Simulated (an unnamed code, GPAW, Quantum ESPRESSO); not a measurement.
**The (001) face of SrAlSi (slab Sr3Al4Si4): surface electronic structure**

Wanted: the bands by layer, the work function or ionisation potential, and valence spectra of the (001) face of SrAlSi (slab Sr3Al4Si4).

Method: DFT, LDA, plane-wave PAW, default files, scalar-relativistic, in the first sound run; inputs show where later runs differ, in the unnamed code, Quantum ESPRESSO 7.5 and GPAW 26.7.0.

Report form: the programs' logs are mostly left out.

## (1) Set-up

It takes space group P-6m2 (No. 187, hexagonal). The conventional cell has a = 4.250 Å, b = 4.250 Å, c = 4.779 Å, α = 90.00°, β = 90.00°, γ = 120.00°. Nearest to Sr lie 6 Si at 3.43 Å and 6 Al at 3.43 Å. Si has 3 Al at 2.45 Å and 6 Sr at 3.43 Å nearest. Nearest to Al lie 3 Si at 2.45 Å and 6 Sr at 3.43 Å. Farther neighbours are not listed.

Structure file:

```cif
data_structure
_symmetry_space_group_name_H-M 'P-6m2'
_symmetry_Int_Tables_number 187
_cell_length_a 4.2498
_cell_length_b 4.2498
_cell_length_c 4.7795
_cell_angle_alpha 90.000
_cell_angle_beta 90.000
_cell_angle_gamma 120.000
_cell_volume 74.76
loop_
_atom_site_label
_atom_site_type_symbol
_atom_site_symmetry_multiplicity
_atom_site_Wyckoff_symbol
_atom_site_fract_x
_atom_site_fract_y
_atom_site_fract_z
_atom_site_occupancy
Sr1 Sr 1 a 0.00000 0.00000 0.00000 1
Si1 Si 1 d 0.33333 0.66667 0.50000 1
Al1 Al 1 f 0.66667 0.33333 0.50000 1
```

## (2) The crystal that the slab is cut from

The crystal itself, as given and without relaxation, is the reference for what the surface changes.

The input, input.yaml:

```yaml
crystal:
  lattice:
    - [4.2497802178, 0.0, 0.0]
    - [-2.1248901089, 3.6804176291, 0.0]
    - [0.0, 0.0, 4.77949609]
  atoms:
    - { symbol: Sr, position: [0.0, 0.0, 0.0] }
    - { symbol: Si, position: [0.3333333333, 0.6666666667, 0.5] }
    - { symbol: Al, position: [0.6666666667, 0.3333333333, 0.5] }
kpoints:
  mp_grid: { grid: [12, 12, 8] }
scf:
  occupations: { method: fermi_dirac, width: 0.05 }
  n_extra_bands: 12
hamiltonian:
  xc: lda
  pseudopotentials: { kind: paw }
output:
  forces: true
  stress: true
  efg: { contact_densities: true }
  dos:
    projected: true
    de: 0.05
    e_range: [-30, 12]
    nscf_kmesh: { grid: [18, 18, 12] }
```

Command:

```bash
$ dft run input.yaml --threads 4 --pin off --max-ram 12288MiB --backend cpu --events-out ev --progress --plain --runs-dir out
```

The job ended after 5.2 s (4 threads of Intel Xeon 6975P-C (Granite Rapids), shared host; peak memory 0.58 GiB).

Numbers from this step:

| Property | Result |
| --- | --- |
| free energy | -4567.1525 eV |
| energy at zero smearing | -4567.1476 eV |
| smearing term TS | 0.009858 eV |
| Fermi energy | 7.059 eV |
| symmetry operations | 12 |
| pressure | -2.939 GPa |
| zero of energy | Fermi level |
| share of occupied states in no projected shell | 0.0225 of the occupied states in the window |
| DOS at the Fermi level | 1.388 states/eV/cell |

The DOS has structure finer than the step of the table below, so its rows give means over 1 eV, whole bins alone (the curve runs from -19.0 to 8.62 eV). Peaks (eV: height): total -17.5: 23.8, 5.5: 5.12; Si 3p -5.7: 0.834, -1.7: 1.83, 1.5: 0.394, 5.5: 0.413; Al 3p -8.0: 0.648, -1.7: 0.727, -0.8: 0.562, 1.5: 0.742; Si 3s -8.0: 1.33, 1.5: 0.210; Al 3s -9.1: 0.242, -5.7: 0.738, 1.5: 0.276, 5.5: 0.168.

* holds the states left over by the projection beside any projected weight of its own. The DOS by E, zero at the Fermi level; means over each step; 7 of 9 lines; values in states/eV/cell:

```csv
E (eV),total,Si 3p,Al 3p,Si 3s,Al 3s,Sr 4d*,Sr 5s
-18,0.894,0.00887,0.0157,0.00164,0.00318,0,0.00133
-17,5.11,0.0296,0.0486,0.00364,0.00715,0,0.00705
-16,0,0,0,0,0,0,0
-15,0,0,0,0,0,0,0
-14,0,0,0,0,0,0,0
-13,0,0,0,0,0,0,0
-12,0,0,0,0,0,0,0
-11,0,0,0,0,0,0,0
-10,0.0396,3.6e-4,9.5e-4,0.0171,0.0105,8.6e-5,0.0104
-9,0.777,0.0288,0.0920,0.370,0.188,0.00220,0.0798
-8,1.18,0.0435,0.311,0.649,0.132,0.00521,0.0247
-7,3.3e-4,0,1.1e-4,2.1e-4,1.8e-6,0,0
-6,0.573,0.259,0.0436,0.0206,0.222,0.00427,0.0164
-5,0.698,0.304,0.0894,0.0678,0.211,0.00648,0.0131
-4,0.662,0.288,0.176,0.0538,0.0845,0.00794,0.0474
-3,1.41,0.692,0.485,0.0433,0.0661,0.0229,0.0882
-2,2.23,1.35,0.661,0.0169,0.0288,0.0682,0.0704
-1,0.811,0.352,0.348,0.00262,0.00406,0.0723,0.0246
0,1.26,0.267,0.448,0.0452,0.0620,0.345,0.0836
1,1.46,0.279,0.398,0.131,0.191,0.387,0.0749
2,1.71,0.249,0.392,0.118,0.159,0.603,0.189
3,2.73,0.211,0.290,0.103,0.0988,1.66,0.365
4,2.97,0.175,0.235,0.0796,0.0884,2.28,0.111
5,2.91,0.237,0.281,0.0673,0.107,2.11,0.101
6,3.04,0.241,0.269,0.0280,0.0776,2.23,0.197
7,2.42,0.204,0.211,0.0323,0.0745,1.75,0.147
8,2.46,0.142,0.232,0.0326,0.0440,1.89,0.113
```

Simulated valence spectra by photon energy, shown to 13 eV, since a deeper line would dwarf them at some energies; the 100 % can be that line's tail at the edge; this run's widths, added to any smearing of the DOS itself: Gaussian 0.6 eV, Lorentzian 0.1 eV plus 0.08 an eV of depth. The intensity by binding energy, zero at the Fermi level; values in % of the maximum within 13 eV:

```csv
binding energy (eV),21.2 eV,40.8 eV,400 eV,1486.7 eV,5950 eV
-1,2.24,2.92,3.10,3.64,3.27
0,74.0,34.7,37.8,27.8,16.9
1,46.6,42.5,42.1,25.5,13.4
2,67.9,97.5,97.3,55.8,29.2
3,37.5,65.2,66.4,46.4,33.2
4,18.9,36.6,40.2,35.7,30.1
5,19.2,38.8,45.5,45.8,39.5
6,14.0,29.6,35.2,37.5,33.3
7,5.79,17.0,21.5,28.7,28.3
8,19.2,54.0,72.6,95.5,95.2
9,14.0,40.4,54.9,75.7,77.5
10,3.77,15.5,19.6,30.6,32.0
11,1.20,11.0,12.4,22.7,23.7
12,-,12.9,13.8,27.2,28.5
```

The spectra weight each projected shell by its atomic cross section (Dirac–Hartree–Slater) and angular factor, for linear light with the analyser at 54.7° from the polarisation. Broadening, on top of any smearing of the DOS itself: a Gaussian of 0.6 eV and a Lorentzian of 0.1 eV plus 0.08 times the binding energy (full widths), Fermi edge at 300 K. Curves are cut 10 eV under the photon energy, above any shell that the free atom's threshold puts out of reach, or at the lower edge of the window: 11.2 eV at 21.2 eV, 19 eV at 40.8 eV, 19 eV at 400 eV, 19 eV at 1486.7 eV and 19 eV at 5950 eV. Dipole terms alone, which is rough above 3 keV; no background, satellites or final-state effects.

Share of each shell in the spectrum's area (%), by photon energy:

```csv
shell,21.2 eV,40.8 eV,400 eV,1486.7 eV,5950 eV
Sr 4p,0.0,74.6,72.8,86.5,89.2
Si 3s,8.7,5.0,7.3,5.8,5.7
Si 3p,27.4,10.2,9.9,2.6,0.7
Al 3s,8.0,3.1,3.9,2.9,2.7
Al 3p,9.2,5.3,3.6,0.9,0.2
Sr 4d*,45.5,1.5,1.8,0.7,0.2
```

Cross sections used, in Mb an electron:

```csv
shell,21.2 eV,40.8 eV,400 eV,1486.7 eV,5950 eV
Sr 4p,-,0.63,0.017,0.0018,5.6e-5
Si 3s,0.13,0.19,0.0078,5.3e-4,1.6e-5
Si 3p,0.15,0.14,0.0038,8.8e-5,7.5e-7
Al 3s,0.15,0.15,0.0054,3.5e-4,1.0e-5
Al 3p,0.070,0.10,0.0019,4.0e-5,3.1e-7
Sr 4d*,2.5,0.21,0.0073,2.4e-4,1.8e-6
```

At the Fermi level the DOS is 1.39 states/eV a cell.

## (3) Relaxing the atoms

System of this step: Sr3Al4Si4. The cell holds 11 atoms: 4 Al, 4 Si and 3 Sr. Its edges and angles: a = 4.250 Å, b = 4.250 Å, c = 28.338 Å, α = 90.0°, β = 90.0°, γ = 120.0°. It derives from SrAlSi. How the cell was made: not stoichiometric; both faces alike. Regions: L1, 2 atoms (1 Al and 1 Si); L2, 1 atom (1 Sr); L3, 2 atoms (1 Si and 1 Al); mid, 1 atom (1 Sr); rest, 5 atoms (2 Al, 2 Si and 1 Sr). Vacuum lies along c.

The cut or typed positions aren't at rest, and spectra shift with geometry, so the relaxation comes first. 5 atoms are held to stand for the bulk.

The input, input.yaml:

```yaml
crystal:
  lattice:
    - [4.2497802178, 0.0, 0.0]
    - [-2.1248901089, 3.6804176291, 0.0]
    - [0.0, 0.0, 28.33848827]
  atoms:
    - { symbol: Al, position: [0.333333333, 0.666666667, 0.752986118] }
    - { symbol: Si, position: [0.666666667, 0.333333333, 0.752986118] }
    - { symbol: Sr, position: [0.0, 0.0, 0.668657412] }
    - { symbol: Al, position: [0.333333333, 0.666666667, 0.584328706] }
    - { symbol: Si, position: [0.666666667, 0.333333333, 0.584328706] }
    - { symbol: Sr, position: [0.0, 0.0, 0.5] }
    - { symbol: Al, position: [0.333333333, 0.666666667, 0.415671294] }
    - { symbol: Si, position: [0.666666667, 0.333333333, 0.415671294] }
    - { symbol: Sr, position: [0.0, 0.0, 0.331342588] }
    - { symbol: Al, position: [0.333333333, 0.666666667, 0.247013882] }
    - { symbol: Si, position: [0.666666667, 0.333333333, 0.247013882] }
kpoints:
  mp_grid: { grid: [12, 12, 1] }
scf:
  occupations: { method: fermi_dirac, width: 0.05 }
  n_extra_bands: 10
hamiltonian:
  xc: lda
  pseudopotentials: { kind: paw }
output:
  forces: true
  write_potential: true
  volumetric_format: []
relax:
  f_tol: 0.03
  max_steps: 45
  constraints: [{ sites: [3, 4, 5, 6, 7] }]
```

The job ended after 15 s (4 threads; peak memory 0.93 GiB; 56 s of CPU time).

Relaxation path:

```csv
step,energy less that of the first step (eV),largest force component (eV/Å)
1,0.0000,0.5384
2,-0.1326,0.2428
3,-0.1699,0.0799
4,-0.1726,0.0060
```

Forces are held to the 12 operations that the run works with; a distortion that breaks them can't arise in this run.

The atoms that moved most (Å):

```csv
atom,dx,dy,dz,length
Si11,0.000,0.000,0.298,0.298
Si2,0.000,0.000,-0.298,0.298
Sr9,0.000,0.000,0.011,0.011
Sr3,0.000,0.000,-0.011,0.011
Al10,0.000,0.000,0.007,0.007
Al1,0.000,0.000,-0.007,0.007
```

Numbers from this step:

```yaml
free_energy: -14821.3217 eV
energy_at_zero_smearing: -14821.3065 eV
smearing_term_ts: 0.03055 eV
fermi_energy: 2.079 eV
work_function_upper_face: 4.765 eV
work_function_lower_face: 4.765 eV
```

The relaxation ends 16 meV an atom lower, with a largest force component of 0.0060 eV/Å on the free atoms.

(Continued in part 2 of 3.)

[Logs are printed without paths, hosts, clocks, repeated set-up lines and the standing remarks that a program may print on its own settings, such as how far it seeks lower states.]

[Hosts, paths, dates, database ids (printed as entryN), source tags and the programs' standing remarks are cut or masked in the printed files.]

[Maps of the electrostatic potential energy from the unnamed code leave out the sawtooth potential of an applied field or a dipole correction, so their vacuum need not be flat; work functions include it.]
